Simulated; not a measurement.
## Elastic response of Priceite (P2_1/c), Ca2B5H7O13 (108 atoms)

How stiff is Priceite (P2_1/c), Ca2B5H7O13 (108 atoms), and how do its levels respond to strain?

Program: an electronic-structure code. Level of theory: Kohn-Sham DFT, PBE+D4, PAW (set soft_2), plane waves. Results are calculated unless marked as measured.

### 1. Set-up

The cell holds 108 atoms: 8 Ca, 20 B, 28 H and 52 O. Cell: a = 11.580 Å, b = 6.984 Å, c = 12.352 Å, α = 90.0°, β = 110.6°, γ = 90.0°. It derives from Ca2B5H7O13 (P2_1/c), repeated 1×1×1. Ca2B5H7O13, space group P2_1/c, structure from the Crystallography Open Database, 1 x 1 x 1 conventional cells; every coordinate displaced by a Gaussian of 0.02 Å; bonds to H set to neutron lengths (C-H 1.089, N-H 1.015, O-H 0.983, B-H 1.19 Å) where the listed ones are shorter.

### 2. Single point at the start

A single point comes first, to see the forces before anything moves.

File input.yaml:

```yaml
crystal:
  lattice:
    - [11.58, 0.0, 0.0]
    - [0.0, 6.9844, 0.0]
    - [-4.3405, 0.0, 11.56425]
  atoms:
    - { symbol: Ca, position: [0.01115, 0.75889, 0.58194] }
    - { symbol: Ca, position: [0.99207, 0.25937, 0.9212] }
    - { symbol: Ca, position: [0.99101, 0.24097, 0.42068] }
    - { symbol: Ca, position: [0.00655, 0.73778, 0.07998] }
    - { symbol: Ca, position: [0.3104, 0.24719, 0.37993] }
    - { symbol: Ca, position: [0.69061, 0.74186, 0.12439] }
    - { symbol: Ca, position: [0.69534, 0.75419, 0.62737] }
    - { symbol: Ca, position: [0.30906, 0.25591, 0.8805] }
    - { symbol: B, position: [0.24707, 0.75516, 0.35353] }
    - { symbol: B, position: [0.75142, 0.24669, 0.14434] }
    - { symbol: B, position: [0.74999, 0.24894, 0.64619] }
    - { symbol: B, position: [0.24801, 0.75156, 0.85597] }
    - { symbol: B, position: [0.01616, 0.72682, 0.32614] }
    - { symbol: B, position: [0.9823, 0.22604, 0.17261] }
    - { symbol: B, position: [0.98338, 0.27424, 0.67047] }
    - { symbol: B, position: [0.01762, 0.76989, 0.82886] }
    - { symbol: B, position: [0.18511, 0.53386, 0.48156] }
    - { symbol: B, position: [0.81866, 0.03076, 0.02098] }
    - { symbol: B, position: [0.8184, 0.46572, 0.51757] }
    - { symbol: B, position: [0.1847, 0.96602, 0.97969] }
    - { symbol: B, position: [0.30138, 0.28309, 0.62514] }
    - { symbol: B, position: [0.69552, 0.77906, 0.87224] }
    - { symbol: B, position: [0.69469, 0.72158, 0.37402] }
    - { symbol: B, position: [0.3037, 0.22104, 0.12659] }
    - { symbol: B, position: [0.28449, 0.62402, 0.68806] }
    - { symbol: B, position: [0.70833, 0.11845, 0.80952] }
    - { symbol: B, position: [0.71194, 0.37796, 0.309] }
    - { symbol: B, position: [0.28756, 0.87908, 0.18836] }
    - { symbol: H, position: [0.48929, 0.22142, 0.64345] }
    - { symbol: H, position: [0.51169, 0.72192, 0.85692] }
    - { symbol: H, position: [0.51004, 0.77885, 0.35834] }
    - { symbol: H, position: [0.49393, 0.27559, 0.14482] }
    - { symbol: H, position: [0.31632, 0.99844, 0.70797] }
    - { symbol: H, position: [0.68004, 0.50461, 0.78805] }
    - { symbol: H, position: [0.68451, 0.99562, 0.29168] }
    - { symbol: H, position: [0.31791, 0.50201, 0.20558] }
    - { symbol: H, position: [0.25222, 0.92801, 0.49048] }
    - { symbol: H, position: [0.74215, 0.42712, 0.00951] }
    - { symbol: H, position: [0.74713, 0.06938, 0.5138] }
    - { symbol: H, position: [0.25686, 0.56998, 0.98947] }
    - { symbol: H, position: [0.89316, 0.86618, 0.37672] }
    - { symbol: H, position: [0.10494, 0.36692, 0.12015] }
    - { symbol: H, position: [0.10504, 0.13011, 0.6219] }
    - { symbol: H, position: [0.89263, 0.63197, 0.87736] }
    - { symbol: H, position: [0.89724, 0.53524, 0.23515] }
    - { symbol: H, position: [0.10435, 0.03796, 0.26443] }
    - { symbol: H, position: [0.10503, 0.46209, 0.76324] }
    - { symbol: H, position: [0.89592, 0.96616, 0.73707] }
    - { symbol: H, position: [0.55977, 0.24742, 0.44555] }
    - { symbol: H, position: [0.43849, 0.75116, 0.05148] }
    - { symbol: H, position: [0.43658, 0.75147, 0.55269] }
    - { symbol: H, position: [0.56111, 0.25113, 0.94276] }
    - { symbol: H, position: [0.53916, 0.4804, 0.40049] }
    - { symbol: H, position: [0.46311, 0.97908, 0.10195] }
    - { symbol: H, position: [0.45989, 0.51733, 0.59587] }
    - { symbol: H, position: [0.53731, 0.02216, 0.9036] }
    - { symbol: O, position: [0.50993, 0.34394, 0.39384] }
    - { symbol: O, position: [0.49106, 0.84744, 0.1058] }
    - { symbol: O, position: [0.49528, 0.65252, 0.60579] }
    - { symbol: O, position: [0.51121, 0.15187, 0.89214] }
    - { symbol: O, position: [0.32008, 0.75599, 0.7742] }
    - { symbol: O, position: [0.67744, 0.25053, 0.72482] }
    - { symbol: O, position: [0.67918, 0.24021, 0.224] }
    - { symbol: O, position: [0.32428, 0.74336, 0.27808] }
    - { symbol: O, position: [0.29713, 0.91521, 0.43474] }
    - { symbol: O, position: [0.705, 0.41937, 0.06774] }
    - { symbol: O, position: [0.70307, 0.08427, 0.56565] }
    - { symbol: O, position: [0.29851, 0.58486, 0.93368] }
    - { symbol: O, position: [0.26962, 0.57271, 0.42118] }
    - { symbol: O, position: [0.73155, 0.07172, 0.08314] }
    - { symbol: O, position: [0.73103, 0.4277, 0.58008] }
    - { symbol: O, position: [0.26873, 0.93231, 0.9203] }
    - { symbol: O, position: [0.11674, 0.78524, 0.2847] }
    - { symbol: O, position: [0.88524, 0.28296, 0.21606] }
    - { symbol: O, position: [0.88377, 0.215, 0.71564] }
    - { symbol: O, position: [0.1177, 0.71436, 0.78676] }
    - { symbol: O, position: [0.9805, 0.89384, 0.38892] }
    - { symbol: O, position: [0.02386, 0.39545, 0.11318] }
    [... 24 atom lines left out ...]
    - { symbol: O, position: [0.59455, 0.7504, 0.4121] }
    - { symbol: O, position: [0.40938, 0.251, 0.09062] }
    - { symbol: O, position: [0.32885, 0.43419, 0.71543] }
    - { symbol: O, position: [0.67254, 0.93372, 0.78287] }
    - { symbol: O, position: [0.66853, 0.56851, 0.28431] }
    - { symbol: O, position: [0.33051, 0.06659, 0.21521] }
kpoints:
  mp_grid: { grid: [1, 2, 1] }
hamiltonian:
  xc: pbe
  dispersion: d4
scf:
  occupations: { method: fixed }
output:
  forces: true
```

Command:

```
$ dft run input.yaml --threads 4 --pin off --max-ram 8192MiB --backend cpu --events-out ev --progress --plain --runs-dir out
```

Numbers of over 12 decimals in the logs are rounded to 6 here.

The log of the run:

```text
Engine: dft, x86_64-unknown-linux-gnu
Pseudopotentials: kind: paw
Pseudopotential: Ca, paw, valence charge 10, recommended cutoff 420 eV (normal), Ca.paw
Pseudopotential: B, paw, valence charge 3, recommended cutoff 420 eV (normal), B.paw
Pseudopotential: H, paw, valence charge 1, recommended cutoff 420 eV (normal), H.paw
Pseudopotential: O, paw, valence charge 6, recommended cutoff 420 eV (normal), O.paw
[... 5 lines on functional and potentials left out ...]
Crystal: 108 atoms, lattice volume = 935.309 Å³
Basis set: ecut = 420 eV, 18309 PW (Γ), exchange–correlation on 160×96×180 points (8 copies of the dense FFT grid, shifted against one another)
Bands: 348, of which v1, the nominal top of the filled ones, is band 240 counted from 1 (239 counted from 0)
Symmetry: 1 space group operations
Space group: P1 (ITA 1), of the structure as read, at distance tolerance 9.8e-5 Å
k-points: 2
[... 9 lines on functional and potentials left out ...]
Initial density: superposition of atomic densities (neutral atoms: chi_scale 0, normalization atom), corrected by the library's trained network
Initial wavefunctions: pseudopotential atomic-orbital guess
Functional: x = pbe(κ = 0.804, μ = 0.219515), c = pbe(β = 0.066725)
SCF iter   1: F=—  HF=-47704.773388 eV  |F-HF|=—  |Δ(HF+E_count)|=         —  Δρ=3.35e-3  dr2=8.39e-2  ethr=1.77e-3  ⟨swp⟩=7.0  Hψ=2163  notcnv=0  defer=209
preconditioner: auto → Resta (q_TF=auto, 2.441 Å⁻¹)  ε∞=3.0  [insulator: Δε(μ)=5.223 eV  Ē_g=18.665 eV  n_scr=236 (ndim 8)  ℏωp=26.2 eV  f_vac=0.090  ε∞_Penn≈3.0]
SCF iter   2: F=—  HF=-47704.761060 eV  |F-HF|=—  |Δ(HF+E_count)|=   1.23e-2  Δρ=1.60e-3  dr2=1.30e-2  ethr=1.75e-5  ⟨swp⟩=4.0  Hψ=1318  notcnv=0  defer=212
SCF iter   3: F=—  HF=-47704.759113 eV  |F-HF|=—  |Δ(HF+E_count)|=   1.95e-3  Δρ=6.50e-4  dr2=3.40e-3  ethr=2.71e-6  ⟨swp⟩=2.0  Hψ=788  notcnv=0  defer=140
automatic band count: iteration 3 solves 312 bands in place of 348: the levels show a gap, and the empty bands left out lie too high to hold charge; the band table lists the bands solved (type scf.n_extra_bands for more)
SCF iter   4: F=—  HF=-47704.759271 eV  |F-HF|=—  |Δ(HF+E_count)|=   1.58e-4  Δρ=1.72e-4  dr2=2.44e-4  ethr=7.08e-7  ⟨swp⟩=3.0  Hψ=807  notcnv=0  defer=140
SCF iter   5: F=—  HF=-47704.759329 eV  |F-HF|=—  |Δ(HF+E_count)|=   5.79e-5  Δρ=8.64e-5  dr2=5.09e-5  ethr=5.08e-8  ⟨swp⟩=2.0  Hψ=935  notcnv=0  defer=140
SCF iter   6: F=—  HF=-47704.760529 eV  |F-HF|=—  |Δ(HF+E_count)|=   1.20e-3  Δρ=2.38e-5  dr2=3.99e-6  ethr=1.06e-8  ⟨swp⟩=2.0  Hψ=1077  notcnv=0  defer=140
SCF iter   7: F=—  HF=-47704.760531 eV  |F-HF|=—  |Δ(HF+E_count)|=   2.05e-6  Δρ=7.61e-6  dr2=4.60e-7  ethr=8.31e-10  ⟨swp⟩=2.5  Hψ=840  notcnv=0  defer=140
SCF iter   8: F=—  HF=-47704.760531 eV  |F-HF|=—  |Δ(HF+E_count)|=   3.14e-7  Δρ=3.81e-6  dr2=1.08e-7  ethr=2.08e-11  ⟨swp⟩=5.0  Hψ=2085  notcnv=0
SCF iter   9: F=-47704.760531 eV  HF=-47704.760531 eV  |F-HF|=7.69e-9  |Δ(HF+E_count)|=   2.82e-8  Δρ=8.24e-7  dr2=5.80e-9  ethr=2.08e-11  ⟨swp⟩=4.0  Hψ=1828  notcnv=0
SCF 1 converged in 9 iterations: F = -47704.760531 eV  dr2 = 5.80e-9
  greatest PAW one-centre occupation: 0.995 electrons in one spin orbital (limit 2), on the Ca atom at site 6 (counted from 0), in its partial waves of l = 0
SCF converged after 9 iterations
Free energy (F): -47704.760531 eV
Harris-Foulkes:  -47704.760531 eV  (|F-HF|=7.69e-9)
Internal energy: -47704.760531 eV  (E = F + TS)
E sigma→0 (E₀):  -47704.760531 eV
Fermi energy:    3.970075 eV
--- Per-component energies (eV) ---
  E_band       = -2715.930569
  E_kinetic    = 12823.513735
  E_local      = -32031.363139  (includes V_loc(G=0)·N_el)
  E_nonlocal   = 3285.286840
  E_hartree    = 11533.046998
  E_xc         = -5838.827916
  E_vxc        = -7366.904592  (∫ρ·V_xc dr)
  E_paw        = -16713.772294  (= ΣΔE_a)
  E_vpaw       = -2492.655857  (= ΣTr[D̂ρ^β])
  E_aug_tail   = 0.098856  (compensation charges beyond the density's cutoff)
  E_ewald      = -20751.037982
  E_disp       = -11.705628  (pairwise vdW)
  E_smearing   = -0.000000  (= −TS)
  E_closure    = 0.000000  (closes the sum)
  Σ components = -47704.760531   (vs F -47704.760531, Δ=0.00e0)
--- Forces (eV/Å), atoms counted from 1 ---
  atom   1  Ca    -0.20183541     0.13043554     0.06682956
  atom   2  Ca    -0.26277043    -0.09096369    -0.54871215
  atom   3  Ca    -0.03089566    -0.04301881    -0.53383712
  atom   4  Ca     0.26062890     0.11127202     0.35436130
  atom   5  Ca     0.02149771     0.26919707    -0.25275448
  atom   6  Ca     0.04796035     0.46654229    -0.01307233
  atom   7  Ca     0.13139579    -0.36918226    -0.53842555
  atom   8  Ca     0.18366744    -0.29452174    -0.33046260
  atom   9  B      0.79454253    -1.40207928     0.49856278
  atom  10  B     -0.30506525     0.06616035     0.43874597
  atom  11  B      0.25476214     0.71356061    -0.34642065
  atom  12  B      0.87190861     0.34580130    -0.37148125
  atom  13  B      0.61268902     0.28260652     0.79178439
  atom  14  B     -0.18257446     0.16700928    -0.09654673
[...]
atom 107  O      0.25192421    -2.04025837    -0.25813237
  atom 108  O     -0.32237866    -1.23034276    -0.11790182
  max |Σ_I F_I| component: 9.52e-6 eV/Å
```

Run time: 12 s. Hardware: 4 threads of Intel Xeon Platinum 8488C (Sapphire Rapids), shared host; peak memory 2.9 GiB.

The column dr2 measures how far the density is from self-consistency, as an energy; F and HF (Harris–Foulkes) agree once it is small.

The r.m.s. force at the start is 0.74 eV/Å.

### 3. Cell and atoms relaxed

Cell and atoms are freed together, to release stress as well as forces.

File input.yaml:

```yaml
crystal:
  lattice:
    - [11.58, 0.0, 0.0]
    - [0.0, 6.9844, 0.0]
    - [-4.3405, 0.0, 11.56425]
  atoms:
    [... the 108 atom lines of step 2 ...]
kpoints:
  mp_grid: { grid: [1, 2, 1] }
hamiltonian:
  xc: pbe
  dispersion: d4
scf:
  occupations: { method: fixed }
output:
  forces: true
relax:
  f_tol: 0.05
  max_steps: 150
  cell: {}
```

The log of the run:

```text
[...]
Crystal: 108 atoms, lattice volume = 935.309 Å³
Basis set: ecut = 420 eV, 18309 PW (Γ), exchange–correlation on 160×96×180 points (8 copies of the dense FFT grid, shifted against one another)
Bands: 348, of which v1, the nominal top of the filled ones, is band 240 counted from 1 (239 counted from 0)
Symmetry: 1 space group operations
[...]
k-points: 2
[...]
SCF iter   1: F=—  HF=-47704.773386 eV  |F-HF|=—  |Δ(HF+E_count)|=         —  Δρ=3.35e-3  dr2=8.39e-2  ethr=1.77e-3  ⟨swp⟩=7.0  Hψ=2163  notcnv=0  defer=209
[...]
SCF iter   9: F=-47704.760531 eV  HF=-47704.760531 eV  |F-HF|=7.71e-9  |Δ(HF+E_count)|=   2.82e-8  Δρ=8.24e-7  dr2=5.80e-9  ethr=2.08e-11  ⟨swp⟩=4.0  Hψ=1828  notcnv=0
SCF 1 converged in 9 iterations: F = -47704.760531 eV  dr2 = 5.80e-9
[...]
relax step   1: F+E_penalty+E_count = -47704.76053100 eV  Δ(F+E_penalty+E_count) = +0.000e0 eV  max|allowed force component| = 3.273e0 eV/Å  Δτ_max = 0.0000 Å  P = +0.765 GPa  Ω = 935.309 Å³  (9 SCF iters, dr2 threshold 1.00e-7 eV, accepted)
[... from here on, the SCF cycles and remarks between the steps are left out ...]
relax step   2: F+E_penalty+E_count = -47707.12177805 eV  Δ(F+E_penalty+E_count) = -2.361e0 eV  max|allowed force component| = 1.384e0 eV/Å  Δτ_max = 0.1947 Å  P = -0.547 GPa  Ω = 932.635 Å³  energy of the carried Pulay correction = +1.319e-2 eV  (7 SCF iters, dr2 threshold 1.08e-5 eV, accepted)
relax step   3: F+E_penalty+E_count = -47707.74124872 eV  Δ(F+E_penalty+E_count) = -6.195e-1 eV  max|allowed force component| = 3.982e-1 eV/Å  Δτ_max = 0.2000 Å  P = -0.222 GPa  Ω = 930.160 Å³  energy of the carried Pulay correction = +2.542e-2 eV  (7 SCF iters, dr2 threshold 1.08e-5 eV, accepted)
relax step   4: F+E_penalty+E_count = -47707.86749748 eV  Δ(F+E_penalty+E_count) = -1.262e-1 eV  max|allowed force component| = 1.583e-1 eV/Å  Δτ_max = 0.2000 Å  P = -0.055 GPa  Ω = 931.216 Å³  energy of the carried Pulay correction = +2.020e-2 eV  (7 SCF iters, dr2 threshold 9.91e-6 eV, accepted)
relax step   5: F+E_penalty+E_count = -47707.92108358 eV  Δ(F+E_penalty+E_count) = -5.359e-2 eV  max|allowed force component| = 3.450e-2 eV/Å  Δτ_max = 0.0586 Å  P = -0.048 GPa  Ω = 932.284 Å³  energy of the carried Pulay correction = +1.492e-2 eV  (7 SCF iters, dr2 threshold 1.57e-6 eV, accepted)
relax step   6: F+E_penalty+E_count = -47707.92632114 eV  Δ(F+E_penalty+E_count) = -5.238e-3 eV  max|allowed force component| = 2.159e-2 eV/Å  Δτ_max = 0.0331 Å  P = +0.022 GPa  Ω = 932.181 Å³  energy of the carried Pulay correction = +1.543e-2 eV  (8 SCF iters, dr2 threshold 1.65e-8 eV, accepted)
relax step   7: F+E_penalty+E_count = -47707.92546916 eV  Δ(F+E_penalty+E_count) = +8.520e-4 eV  max|allowed force component| = 1.122e-2 eV/Å  Δτ_max = 0.0135 Å  P = +0.004 GPa  Ω = 932.502 Å³  energy of the carried Pulay correction = +1.384e-2 eV  (8 SCF iters, dr2 threshold 8.85e-9 eV, accepted)
relax step   8: F+E_penalty+E_count = -47707.91572120 eV  Δ(F+E_penalty+E_count) = +9.748e-3 eV  max|allowed force component| = 1.122e-2 eV/Å  Δτ_max = 0.0000 Å  P = -0.018 GPa  Ω = 932.502 Å³  stress off target by 3.48e-2 GPa  SCF on the basis re-selected at this cell (its energy is not comparable with the rows above)  (4 SCF iters)
basis re-selected at this cell: Δ(F+E_penalty+E_count) = +9.748e-3 eV, ΔP = -0.022 GPa vs the last step (what re-selecting the basis moved, of the pressure what is left beyond the Pulay correction that the steps carried, after the strain that the cell walked since its last selection, [...]
dispersion: the relaxed geometry stands within reach of a switch of an atom's C6, across which e_disp changes (each atom's share, over what another start of this relaxation can change, counted as every distance, since the cell relaxes too: site 0 (Ca), [...]
SCF converged after 4 iterations
Free energy (F): -47707.915721 eV
[...]
Internal energy: -47707.915721 eV  (E = F + TS)
E sigma→0 (E₀):  -47707.915721 eV
Fermi energy:    3.643344 eV
[...]
--- Forces (eV/Å), atoms counted from 1 ---
  atom   1  Ca     0.00181807    -0.00024283    -0.00015560
  atom   2  Ca    -0.00179412    -0.00006066     0.00080946
  atom   3  Ca    -0.00054410     0.00033579    -0.00131086
  atom   4  Ca    -0.00053353     0.00022049    -0.00007297
  atom   5  Ca     0.00850031    -0.00096884    -0.00215127
  atom   6  Ca    -0.00712618    -0.00107391     0.00125122
  atom   7  Ca    -0.01122442     0.00163193     0.00302721
  atom   8  Ca     0.00816623     0.00073625    -0.00272877
  atom   9  B      0.00466611     0.00353359     0.00508770
  atom  10  B     -0.00603257     0.00375927    -0.00737244
  atom  11  B     -0.00635869    -0.00494728    -0.00454216
  atom  12  B      0.00582199    -0.00461716     0.00619231
  atom  13  B     -0.00005169    -0.00155322    -0.00294425
  atom  14  B     -0.00253759     0.00249760    -0.00007197
[...]
atom 107  O      0.00368829    -0.00043118     0.00380973
  atom 108  O     -0.00096903    -0.00188021    -0.00288032
  max |Σ_I F_I| component: 1.51e-6 eV/Å
--- Stress (GPa, compression-positive) ---
       -0.005952      -0.000651      -0.016183
       -0.000651      -0.034391      -0.001748
       -0.016180      -0.001748      -0.014472
  P = ⅓ Tr σ = -0.0183 GPa (-0.183 kbar)
--- Relaxed structure (7 steps of the walk, 7 accepted, 1 SCFs on fresh bases) ---
  F+E_penalty+E_count = -47707.91572120 eV   max|allowed force component| = 1.122e-2 eV/Å   (the final SCF, on the basis selected at the relaxed cell)
  cell:  # Å, volume = 932.5022 Å³
    - [11.581979, -0.000452082, -0.0079122]
    - [-0.00027267, 6.970641, 3.902034622694407e-5]
    - [-4.349143, 0.00023406, 11.553301]
  atoms:
    - { symbol: Ca, position: [0.0084845, 0.758994, 0.580027] }
    - { symbol: Ca, position: [0.991684, 0.259007, 0.920180] }
    - { symbol: Ca, position: [0.991712, 0.240897, 0.420216] }
    - { symbol: Ca, position: [0.00849834, 0.740861, 0.080043] }
[...]
- { symbol: O, position: [0.331161, 0.060640, 0.215952] }
```

Run time: 90 s. Hardware: 4 threads; peak memory 3 GiB; 5.7 min of CPU time.

Notices of the run: relaxed geometry near dispersion switch.

The relaxation converged after 7 steps, with a largest force component of 0.011 eV/Å.

(Part 1 of 3 ends here.)

[Logs are printed without paths, hosts, clocks, repeated set-up lines and the standing remarks that a program may print on its own settings, such as how far it seeks lower states.]

[Hosts, paths, dates, database ids (printed as entryN), source tags and the programs' standing remarks are cut or masked in the printed files.]
